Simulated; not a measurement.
# PbS (Galena, Fm-3m): phonons and vibrational spectra, part 2 of 3

Aim: the vibrations of PbS (Galena, Fm-3m), their spectra, and whether the structure is stable.

DFT LDA, scalar-relativistic, plane waves, PAW.

So far. Step 3 (Relaxing to small forces for the phonons): The forces vanish by symmetry and the pressure is 0.000 GPa, within the tolerances set. The cell now holds 24.98 Å³/atom. The relaxed cell has a = 5.846 Å (conventional setting).

The database entry behind the starting cell differs from later determinations by our own check (about 0.1 % short), so it need not match the best structure at ambient conditions.

## (4) Modes at Γ

The zone centre comes first: it holds the modes that light can see, as far as symmetry allows. No field response is asked.

input.yaml reads:

```yaml
crystal:
  lattice:
    - [0.0, 2.9230646698, 2.9230646698]
    - [2.9230646698, 0.0, 2.9230646698]
    - [2.9230646698, 2.9230646698, 0.0]
  atoms:
    - { symbol: Pb, position: [0.0, 0.0, 0.0] }
    - { symbol: S, position: [0.5, 0.5, 0.5] }
kpoints:
  mp_grid: { grid: [12, 12, 12] }
hamiltonian:
  xc: lda
scf:
  occupations: { method: gaussian, width: 0.01 }
output:
  eigenvalues: true
phonons:
  method: dfpt
```

Started as:

```console
$ dft run input.yaml --threads 4 --pin off --max-ram 7168MiB --backend cpu --events-out ev --progress --plain --runs-dir out
```

Numbers of over 12 decimals in the logs are rounded to 6 here.

The program printed:

```text
[...]
Crystal: 2 atoms, lattice volume = 49.951 Å³
Basis set: ecut = 420 eV, 941 PW (Γ), exchange–correlation on 60×60×60 points (8 copies of the dense FFT grid, shifted against one another)
Bands: 14, of which v1, the nominal top of the filled ones, is band 10 counted from 1 (9 counted from 0)
Symmetry: 48 space group operations
k-points: 163 of 1728 (irreducible under 8 space group operations, time reversal used)
[...]
SCF iter   1: F=—  HF=-12472.962287 eV  |F-HF|=—  |Δ(HF+E_count)|=         —  Δρ=5.70e-3  dr2=2.16e-2  ethr=1.77e-3  ⟨swp⟩=6.6  Hψ=14183  notcnv=0
[...]
SCF iter   8: F=-12472.953933 eV  HF=-12472.953933 eV  |F-HF|=1.82e-12  |Δ(HF+E_count)|=  9.09e-12  Δρ=3.05e-9  dr2=4.98e-15  ethr=1.00e-12  ⟨swp⟩=5.2  Hψ=9096  notcnv=0
SCF 1 converged in 8 iterations: F = -12472.953933 eV  dr2 = 4.98e-15
[...]
DFPT response loops at Γ: preconditioner auto → none (the input reference at scf.mixing.eps_inf says where Resta's filter doesn't serve); β = 0.50; Broyden in place of MSR1
SCF converged after 8 iterations
Free energy (F): -12472.953933 eV
[...]
Internal energy: -12472.953933 eV  (E = F + TS)
E sigma→0 (E₀):  -12472.953933 eV
Fermi energy:    8.902335 eV
[...]
--- Band table (eV; the first three rows and the last of 163) ---
  k-point 0: bands = [... 6 lower, 2.7884, 6.4659, 6.4659, 6.4659, 14.0323, 14.0323, 14.0323, 15.3543]
  k-point 1: bands = [... 6 lower, 2.5403, 6.4868, 6.4868, 6.6557, 13.3078, 13.5894, 13.5894, 15.3533]
  k-point 2: bands = [... 6 lower, 1.9320, 6.5487, 6.5487, 7.0913, 12.1270, 12.7443, 12.7443, 15.3059]
  k-point 162: bands = [... 6 lower, 0.5922, 4.0333, 4.0333, 7.7394, 10.8570, 13.3989, 13.3989, 16.9500]
--- Phonons (Γ-DFPT): 2 representative perturbations + reference, on 163 of 1728 k-points (Σ response iterations 6) ---
  k mesh reduced under 8 symmetry operations, with k and −k counted as one. Each operation leaves every solved perturbation unchanged. A smaller set is not used because it would not reduce the number of displacements times k-points to solve
  ASR residual: 2.709e-5 → 0.000e0 eV/Å²; symmetrization residual: 2.302e-7 eV/Å²
  ASR residual per site (eV/Å²): 2.71e-5 4.57e-6
  Γ frequencies (cm⁻¹): 0.00 0.00 0.00 58.85 58.85 58.85
  non-analytic LO–TO correction: not included (Born effective charges unavailable; polar crystals: no LO–TO splitting at Γ)
```

The job ended after 19 s (4 threads of Arm Neoverse N1, shared host; peak memory 0.61 GiB).

Reading the cycles: dr2 is the Hartree energy of the density residual (eV), the measure of convergence; HF is the Harris–Foulkes estimate of the energy, which meets the free energy F at convergence.

Numbers from this step:

```yaml
sum_rule_residual_before_enforcement: 2.71e-5 eV/Å²
point_group: m-3m
highest_optical_mode_at_the_zone_centre_no_lo_to_term: 58.85 cm⁻¹
lowest_optical_zone_centre_mode: 58.85 cm⁻¹
```

Without the LO-TO term. Patterns of degenerate modes are one choice out of their space. Modes at Γ, with each element's share of the kinetic energy:

| mode | frequency (cm⁻¹) | symmetry | Pb % | S % |
| --- | --- | --- | --- | --- |
| 1 | 0.0 | acoustic | 87 | 13 |
| 2 | 0.0 | acoustic | 87 | 13 |
| 3 | 0.0 | acoustic | 87 | 13 |
| 4 | 58.9 | T1u | 13 | 87 |
| 5 | 58.9 | T1u | 13 | 87 |
| 6 | 58.9 | T1u | 13 | 87 |

Displacements in mode 4 (58.9 cm⁻¹), the largest set to 1:
```
Pb1 -0.15  0.00  0.00
S2   1.00  0.00  0.00
```

Before it was imposed, the acoustic sum rule was missed by 2.7e-5 eV/Å². Small misses are needed for a sound result but don't prove that mesh and cutoff are converged. The lowest optical mode is real, 58.9 cm⁻¹.

## (5) Response at finite wavevector

Stability and thermal properties need the whole zone. Linear response on a 4×4×4 q mesh gives force constants as far as a supercell of that size would.

input.yaml, as its differences from that of step 4:

```diff
@@ -18 +18,8 @@
   method: dfpt
+  qmesh: [4, 4, 4]
+  temperatures: { t_max: 1000, t_step: 50 }
+  qpath:
+    path:
+      - [[0.0, 0.0, 0.0], [0.5, 0.0, 0.5], [0.625, 0.25, 0.625]]
+      - [[0.375, 0.375, 0.75], [0.0, 0.0, 0.0], [0.5, 0.5, 0.5], [0.5, 0.25, 0.75], [0.5, 0.0, 0.5]]
+    npoints: 10
```

The program printed:

```text
[...]
Crystal: 2 atoms, lattice volume = 49.951 Å³
Basis set: ecut = 420 eV, 941 PW (Γ), exchange–correlation on 60×60×60 points (8 copies of the dense FFT grid, shifted against one another)
Bands: 14, of which v1, the nominal top of the filled ones, is band 10 counted from 1 (9 counted from 0)
Symmetry: 48 space group operations
k-points: 72 of 1728
[...]
SCF iter   1: F=—  HF=-12472.962311 eV  |F-HF|=—  |Δ(HF+E_count)|=         —  Δρ=5.71e-3  dr2=2.17e-2  ethr=1.77e-3  ⟨swp⟩=6.6  Hψ=6239  notcnv=0
[...]
SCF iter   8: F=-12472.953933 eV  HF=-12472.953933 eV  |F-HF|=1.82e-12  |Δ(HF+E_count)|=    0.00e0  Δρ=2.52e-9  dr2=2.43e-15  ethr=1.00e-12  ⟨swp⟩=5.1  Hψ=4115  notcnv=0
SCF 1 converged in 8 iterations: F = -12472.953933 eV  dr2 = 2.43e-15
[...]
SCF iter   9: F=-12472.953933 eV  HF=-12472.953933 eV  |F-HF|=5.46e-12  |Δ(HF+E_count)|=  3.64e-12  Δρ=1.14e-8  dr2=3.78e-14  ethr=1.00e-12  ⟨swp⟩=1.0  Hψ=2342  notcnv=0
SCF 2 converged in 9 iterations: F = -12472.953933 eV  dr2 = 3.78e-14
k-points: 163 of 1728 (irreducible under 8 space group operations, time reversal used)
[...]
SCF iter   3: F=-12472.953933 eV  HF=-12472.953933 eV  |F-HF|=5.82e-11  |Δ(HF+E_count)|=  9.46e-11  Δρ=4.67e-7  dr2=6.61e-11  ethr=1.00e-12  ⟨swp⟩=4.4  Hψ=11794  notcnv=0
SCF 3 converged in 3 iterations: F = -12472.953933 eV  dr2 = 6.61e-11
NSCF: frozen V_eff on 47 k-points
[...]
── the response to a field inside a basis, on 14×14×14 k-points: an SCF that follows is theirs, and a resumed run solves both again ──
Bands: 11, of which v1, the nominal top of the filled ones, is band 10 counted from 1 (9 counted from 0)
k-points: 280
[...]
Eigensolver: Dense (280 Hₖ)
SCF iter   1: F=—  HF=-12472.952217 eV  |F-HF|=—  |Δ(HF+E_count)|=         —  Δρ=5.15e-5  dr2=3.40e-7  ethr=1.00e-1
[...]
SCF iter   2: F=-12472.952217 eV  HF=-12472.952217 eV  |F-HF|=9.52e-9  |Δ(HF+E_count)|=   2.82e-8  Δρ=2.64e-5  dr2=6.55e-8  ethr=1.70e-9
SCF 1 converged in 2 iterations: F = -12472.952217 eV  dr2 = 6.55e-8
[...]
WARN: eigensolver did not converge in 2 slots of this pass, the one above among them; of largest residual over every band (k=25): 1 band(s) unlocked (lowest unlocked band 13, counted from 0; max residual 3.97e-6 eV among the unlocked bands, 3.97e-6 eV over every band); of lowest unlocked band (k=25): band 13
[...]
DFPT response loops at q = (0, 0, 0.25) (fractional): preconditioner auto → Resta (q_TF=auto, 2.342 Å⁻¹)  ε∞=30.5 (no band partly filled); β = 1.00, the filter's whole step (`scf.mixing.beta` (0.50) is not read by the response loops at its default; to damp them type it under 1.00, their step now; it binds the ground state too); Broyden in place of MSR1
[...]
SCF converged after 8 iterations
Free energy (F): -12472.953933 eV
[...]
Internal energy: -12472.953933 eV  (E = F + TS)
E sigma→0 (E₀):  -12472.953933 eV
Fermi energy:    8.902335 eV
[...]
--- Band table (eV; the first three rows and the last of 72) ---
  k-point 0: bands = [... 6 lower, 2.7884, 6.4659, 6.4659, 6.4659, 14.0323, 14.0323, 14.0323, 15.3543]
  k-point 1: bands = [... 6 lower, 2.5403, 6.4868, 6.4868, 6.6557, 13.3078, 13.5894, 13.5894, 15.3533]
  k-point 2: bands = [... 6 lower, 1.9320, 6.5487, 6.5487, 7.0913, 12.1270, 12.7443, 12.7443, 15.3059]
  k-point 71: bands = [... 6 lower, 0.5922, 4.0333, 4.0333, 7.7394, 10.8570, 13.3989, 13.3989, 16.9500]
--- Phonons (Γ-DFPT): 2 representative perturbations + reference (Σ response iterations 6) ---
  ASR residual: 3.198e-5 → 0.000e0 eV/Å²; symmetrization residual: 1.210e-7 eV/Å²
  ASR residual per site (eV/Å²): 3.20e-5 7.54e-6
  Γ frequencies (cm⁻¹): 0.00 0.00 0.00 58.85 58.85 58.85
  Unit cell's response to a homogeneous field: 3 representative field directions (Σ response iterations 15)
  ε∞ (high-frequency dielectric tensor):
       26.711516     0.000000     0.000000
        0.000000    26.711516    -0.000000
        0.000000    -0.000000    26.711516
  ε⁰ (static dielectric tensor): not given — the deck does not say what the cell's rigid motions are, and on a molecule in a box or a wire the rigid rotations would enter the sum over the modes at Γ. For a crystal or a slab, whose only rigid motions are the translations, set phonons.rigid_motions: translations.
  Born effective charges Z* (e; rows j = field, columns β = displacement):
    site 0:
         4.41372    0.00000    0.00000
        -0.00000    4.41372    0.00000
         0.00000   -0.00000    4.41372
    site 1:
        -4.41372   -0.00000   -0.00000
         0.00000   -4.41372   -0.00000
        -0.00000    0.00000   -4.41372
  Z* charge neutrality: 3.498e-3 e pre-enforcement
  solved inside a basis spanned on the 12×12×12 k-mesh, on 14×14×14 k-points transformed towards the longest dipole: ε∞ is read to err by 9.4e-2, Z* by 1.7e-2 e; Z* is corrected for what the basis lacks
  optical modes at Γ without the LO–TO term, one row a degenerate level:
      ω (cm⁻¹)  modes    IR ((D/Å)²/amu)
         58.85      3            48.5635
  optical modes at Γ + LO–TO along q̂ = [1.0000, 0.0000, 0.0000]:
      ω (cm⁻¹)  modes    IR ((D/Å)²/amu)
         58.85      2            32.3756
        171.29      1            16.1878
  optical modes at Γ + LO–TO along q̂ = [0.0000, 1.0000, 0.0000]:
      ω (cm⁻¹)  modes    IR ((D/Å)²/amu)
         58.85      2            32.3756
        171.29      1            16.1878
  optical modes at Γ + LO–TO along q̂ = [0.0000, 0.0000, 1.0000]:
      ω (cm⁻¹)  modes    IR ((D/Å)²/amu)
         58.85      2            32.3756
        171.29      1            16.1878
--- Phonons (arbitrary-q DFPT): 8 irreducible q on the 4×4×4 mesh ---
  q = [0.0000, 0.0000, 0.0000] (star 1, of the zone-centre solve; hermiticity 6.84e-7, symmetrization 1.55e-11): 0.00 0.00 0.00 58.85 58.85 58.85
  q = [0.0000, 0.0000, 0.2500] (star 8, 2 solved perturbations on 936 of 1728 k-point pairs; hermiticity 4.50e-7, symmetrization 1.52e-12): 40.89 40.89 74.39 172.59 172.59 235.09
[...]
q = [0.0000, 0.2500, 0.2500] (star 6, 4 solved perturbations in 1608 linear systems a pass and spin channel, the states on 510 of 1728 k-point pairs; hermiticity 4.38e-7, symmetrization 6.24e-13): 33.61 33.61 83.65 112.38 112.38 215.78
[...]
sum rule: each row above includes the acoustic sum rule's correction from the zone centre's row sums; it moved no ω² by more than (0.25 cm⁻¹)²
  mesh force constants: q→R imaginary residual 1.29e-18; ASR residual 3.198e-5 → 0.000e0 eV/Å²; symmetrization residual 1.332e-15 eV/Å²
  interpolated dispersion: 63 rows × 6 modes
  density of states and harmonic sums: on the 20×20×20 q-mesh, interpolated from the force constants of a 4×4×4 supercell (with the dipole–dipole term)
  largest difference from the sums on the solved wave vectors: F 9.14e-3 eV, S 1.32e-5 and C_V 4.00e-6 eV/K
  zero-point energy: 0.043717 eV/cell   skipped modes (ω ≤ 0): 3   left out of the sums: 6.25e-5 of the cell's modes: C_V's classical limit lies that fraction below 3 k_B per atom; for a crystal, a wire or a layer, F and S can be off by more, and a phonons.interpolated_qmesh denser along its periods is the remedy for the sampling
```

It took 16 min on 4 threads; peak memory 2.7 GiB.

Numbers from this step:

* sum-rule residual before enforcement: 3.20e-5 eV/Å²
* lowest frequency on the path: 0 cm⁻¹
* highest frequency on the path or at a solved wavevector: 243.6 cm⁻¹
* mean frequency: 117.5 cm⁻¹
* Debye temperature (second moment): 249 K
* logarithmic mean frequency: 98.9 cm⁻¹
* lowest mode on the q mesh (acoustic modes at Γ apart): 33.61 cm⁻¹
* zero-point energy per atom: 21.86 meV
* heat capacity at 300 K: 24.11 J/(mol atoms K)
* vibrational entropy at 300 K: 43.97 J/(mol atoms K)

Frequencies (cm⁻¹) solved at each irreducible wavevector; negative means imaginary. Frequencies by wavevector, by row:

| q in reciprocal lattice units | star | mode 1 | mode 2 | mode 3 | mode 4 | mode 5 | mode 6 |
| --- | --- | --- | --- | --- | --- | --- | --- |
| 0 0 0 | 1 | 0 | 0 | 0 | 58.9 | 58.9 | 58.9 |
| 0 0 0.25 | 8 | 40.9 | 40.9 | 74.4 | 172.6 | 172.6 | 235.1 |
| 0 0 -0.5 | 4 | 55.9 | 55.9 | 108.8 | 204.3 | 204.3 | 238 |
| 0 0.25 0.25 | 6 | 33.6 | 33.6 | 83.7 | 112.4 | 112.4 | 215.8 |
| 0 0.25 -0.5 | 24 | 49.7 | 55.2 | 83.9 | 168.5 | 169.4 | 206.1 |
| 0 0.25 -0.25 | 12 | 48.7 | 53.3 | 95.8 | 126.8 | 196.7 | 227.6 |
| 0 -0.5 -0.5 | 3 | 41.2 | 41.2 | 61.4 | 81.4 | 108.6 | 108.6 |
| 0.25 -0.5 -0.25 | 6 | 56.4 | 56.4 | 74.3 | 123.4 | 123.4 | 208.1 |

Interpolated from a 4×4×4 q mesh, with the LO-TO term (at Γ the limit along the path; where Γ stands inside the path, tables give the limit on arrival). Phonon branches along the path, in cm⁻¹:

| point | branch 1 | branch 2 | branch 3 | branch 4 | branch 5 | branch 6 |
| --- | --- | --- | --- | --- | --- | --- |
| Γ | 0 | 0 | 0 | 59 | 59 | 171 |
| halfway | 34 | 34 | 84 | 112 | 112 | 216 |
| X | 41 | 41 | 61 | 81 | 109 | 109 |
| halfway | 44 | 52 | 62 | 99 | 129 | 144 |
| U | 49 | 60 | 73 | 122 | 164 | 194 |
| jump to K | 49 | 60 | 73 | 122 | 164 | 194 |
| halfway | 41 | 48 | 85 | 132 | 190 | 234 |
| Γ | 0 | 0 | 0 | 59 | 59 | 171 |
| halfway | 41 | 41 | 74 | 173 | 173 | 235 |
| L | 56 | 56 | 109 | 204 | 204 | 238 |
| halfway | 54 | 54 | 93 | 171 | 182 | 226 |
| W | 56 | 56 | 74 | 123 | 123 | 208 |
| halfway | 50 | 57 | 61 | 107 | 126 | 172 |
| X | 41 | 41 | 61 | 81 | 109 | 109 |

The phonon branches as a text plot (rows in cm⁻¹):

```
    239 |                       *           ********
    228 |                    *** *                  ***
    218 |   ****            *     **       *           **
    208 |                  *              *     ***      ***
    198 |  *    *         *  ***    *         **  ***       *
    188 |                *  *   *        *   *      **       *
    178 | *                *     *   *  *   *        **
    167 |*       *      * *           **              **
    157 |                *                 *           **     *
    147 |              **         **                    *
    137 |         **            *
    127 |              *   ***** *        *              *******
    117 |    *******  *  **       ***                      *** **
    107 |   *       **  *                       *****           *
     96 |  *        *  *    ****    *    *    **     **       *
     86 |      **    **    *    *            *         **      **
     76 |    **  ***      *      *   *  *   *            ***
     66 | *         ******                 *                *****
     56 |*  *          *********  **  **       ****************
     46 |  *     **********  *****  *     * ***               ***
     36 |      **                ***     * *
     25 | *****                     **   **
     15 | *                          *  *
      5 |*                            **
         Γ           X  U|K            Γ         L        W     X
```

Tetrahedra on a 20×20×20 mesh, mean over bins of 2 cm-1. Interpolated from a 4×4×4 q mesh. Table of phonon density of states by wavenumber; read off at these points:

| wavenumber (cm⁻¹) | phonon density of states (1/cm⁻¹/cell) |
| --- | --- |
| 1.0 | 0 |
| 7.0 | 1.0e-4 |
| 15.0 | 9.6e-4 |
| 21.0 | 0.00281 |
| 27.0 | 0.0069 |
| 33.0 | 0.0151 |
| 41.0 | 0.0346 |
| 47.0 | 0.0762 |
| 53.0 | 0.185 |
| 55.0 | 0.187 |
| 61.0 | 0.00501 |
| 67.0 | 0.0118 |
| 73.0 | 0.0175 |
| 81.0 | 0.0302 |
| 85.0 | 0.0404 |
| 87.0 | 0.0354 |
| 93.0 | 0.0335 |
| 99.0 | 0.0154 |
| 107.0 | 0.00611 |
| 113.0 | 0.00733 |
| 119.0 | 0.0146 |
| 127.0 | 0.0262 |
| 131.0 | 0.0428 |
| 133.0 | 0.0366 |
| 139.0 | 0.0260 |
| 147.0 | 0.0222 |
| 153.0 | 0.0211 |
| 159.0 | 0.0208 |
| 165.0 | 0.0208 |
| 173.0 | 0.0215 |
| 179.0 | 0.0227 |
| 185.0 | 0.0246 |
| 193.0 | 0.0287 |
| 199.0 | 0.0271 |
| 205.0 | 0.0151 |
| 213.0 | 0.0174 |
| 219.0 | 0.0219 |
| 225.0 | 0.0264 |
| 231.0 | 0.0269 |
| 239.0 | 0.0130 |
| 245.0 | 0 |

(Continued in part 3 of 3.)

[Logs are printed without paths, hosts, clocks, repeated set-up lines and the standing remarks that a program may print on its own settings, such as how far it seeks lower states.]

[Hosts, paths, dates, database ids (printed as entryN), source tags and the programs' standing remarks are cut or masked in the printed files.]
